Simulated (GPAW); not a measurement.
The C K edge of atom 5 in Al4C3 (R-3m), with 6 Al at 2.17 Å (distorted octahedral, site symmetry -3m), was computed in 3 ways: full core hole (charged cell), half core hole and no core hole. Program and functional: GPAW, LDA, Gaussian full width 0.9 eV up to 4 eV, rising linearly to 3.5 eV at 25 eV; cells of 7 and 28 atoms (the run without a hole in the smaller).

Each run is counted from its own lowest empty level or Fermi level and scaled to a mean of 1 over its first 20 eV.

| E (eV) | run 1 | run 2 | run 3 |
| --- | --- | --- | --- |
| -2.00 | 0.00 | 0.00 | 0.00 |
| -1.25 | 0.00 | 0.00 | 0.00 |
| -0.50 | 0.00 | 0.00 | 0.00 |
| 0.25 | 0.04 | 0.03 | 0.04 |
| 1.00 | 0.37 | 0.46 | 0.25 |
| 1.75 | 0.57 | 0.87 | 0.33 |
| 2.50 | 1.61 | 2.36 | 0.92 |
| 3.25 | 1.72 | 1.90 | 1.24 |
| 4.00 | 1.60 | 1.64 | 1.50 |
| 4.75 | 1.56 | 1.68 | 1.40 |
| 5.50 | 2.12 | 2.27 | 1.83 |
| 6.25 | 1.73 | 1.74 | 1.66 |
| 7.00 | 1.57 | 1.25 | 1.70 |
| 7.75 | 1.39 | 1.11 | 1.79 |
| 8.50 | 1.07 | 0.84 | 1.35 |
| 9.25 | 0.96 | 0.74 | 1.22 |
| 10.00 | 0.87 | 0.66 | 1.23 |
| 10.75 | 0.69 | 0.57 | 1.02 |
| 11.50 | 0.48 | 0.44 | 0.66 |
| 12.25 | 0.33 | 0.32 | 0.44 |
| 13.00 | 0.30 | 0.27 | 0.36 |
| 13.75 | 0.36 | 0.34 | 0.37 |
| 14.50 | 0.50 | 0.50 | 0.47 |
| 15.25 | 0.67 | 0.71 | 0.61 |
| 16.00 | 0.81 | 0.87 | 0.73 |
| 16.75 | 0.92 | 0.97 | 0.84 |
| 17.50 | 1.04 | 1.04 | 0.99 |
| 18.25 | 1.17 | 1.10 | 1.19 |
| 19.00 | 1.23 | 1.10 | 1.35 |
| 19.75 | 1.14 | 1.00 | 1.37 |
| 20.50 | 0.97 | 0.83 | 1.25 |
| 21.25 | 0.78 | 0.66 | 1.06 |
| 22.00 | 0.64 | 0.54 | 0.87 |
| 22.75 | 0.54 | 0.46 | 0.72 |
| 23.50 | 0.48 | 0.41 | 0.62 |
| 24.25 | 0.45 | 0.39 | 0.57 |
| 25.00 | 0.45 | 0.40 | 0.56 |
| 25.75 | 0.44 | 0.40 | 0.54 |
| 26.50 | 0.43 | 0.39 | 0.53 |
| 27.25 | 0.42 | 0.38 | 0.51 |
| 28.00 | 0.41 | 0.37 | 0.49 |

The database entry behind the starting cell is an old determination (1934), so it need not match the best structure at ambient conditions.

Which run is which?

Run 1: half core hole (area from −2 to 6 eV 7.4, main maxima 2.9 eV (1.85), 4.1 eV (1.61), 5.6 eV (2.16) and 7.2 eV (1.59)). Run 2: full core hole (charged cell) (area from −2 to 6 eV 8.6, main maxima 2.7 eV (2.55), 5.7 eV (2.31) and 18.7 eV (1.11)). Run 3: no core hole (area from −2 to 6 eV 5.8, main maxima 4.2 eV (1.59), 5.7 eV (1.90), 7.5 eV (1.87) and 19.5 eV (1.38)). With each curve scaled to its own mean, the area from −2 to 6 eV with the hole is 8.6 against 5.8, and the centre of weight from −1 to 20 eV moves by -1.0 eV: the hole pulls the absorber's empty states down.

Wall times in the study that this comes from, which may hold more runs than are used here (GPAW, LDA, Al4C3, cutoff 430 eV), all on 4 MPI ranks of Intel Xeon Platinum 8559C (Emerald Rapids), shared host:

| run | atoms | k-mesh | spectrum's k-mesh | empty bands | core hole | wall time |
| --- | --- | --- | --- | --- | --- | --- |
| SCF | 7 | 9×9×9 | – | – | – | 2.7 min |
| core-level spectrum | 7 | 9×9×9 | 6×6×6 | 51 | – | 4.3 min |
| core-level spectrum | 28 | 3×3×3 | 3×3×3 | 192 | FCH | 5.1 min |
| core-level spectrum | 28 | 3×3×3 | 3×3×3 | 192 | HCH | 5 min |

[Hosts, paths, dates, database ids (printed as entryN), source tags and the programs' standing remarks are cut or masked in the printed files.]

[Lists of maxima count a maximum above −3 eV only where it reaches 4 % of the highest in the window and stands out from its surroundings by 2 % of it (1.5 % where it reaches 55 %); shoulders and weaker maxima are passed over, and of the rest the first, up to two pre-edge ones and the few strongest are named.]
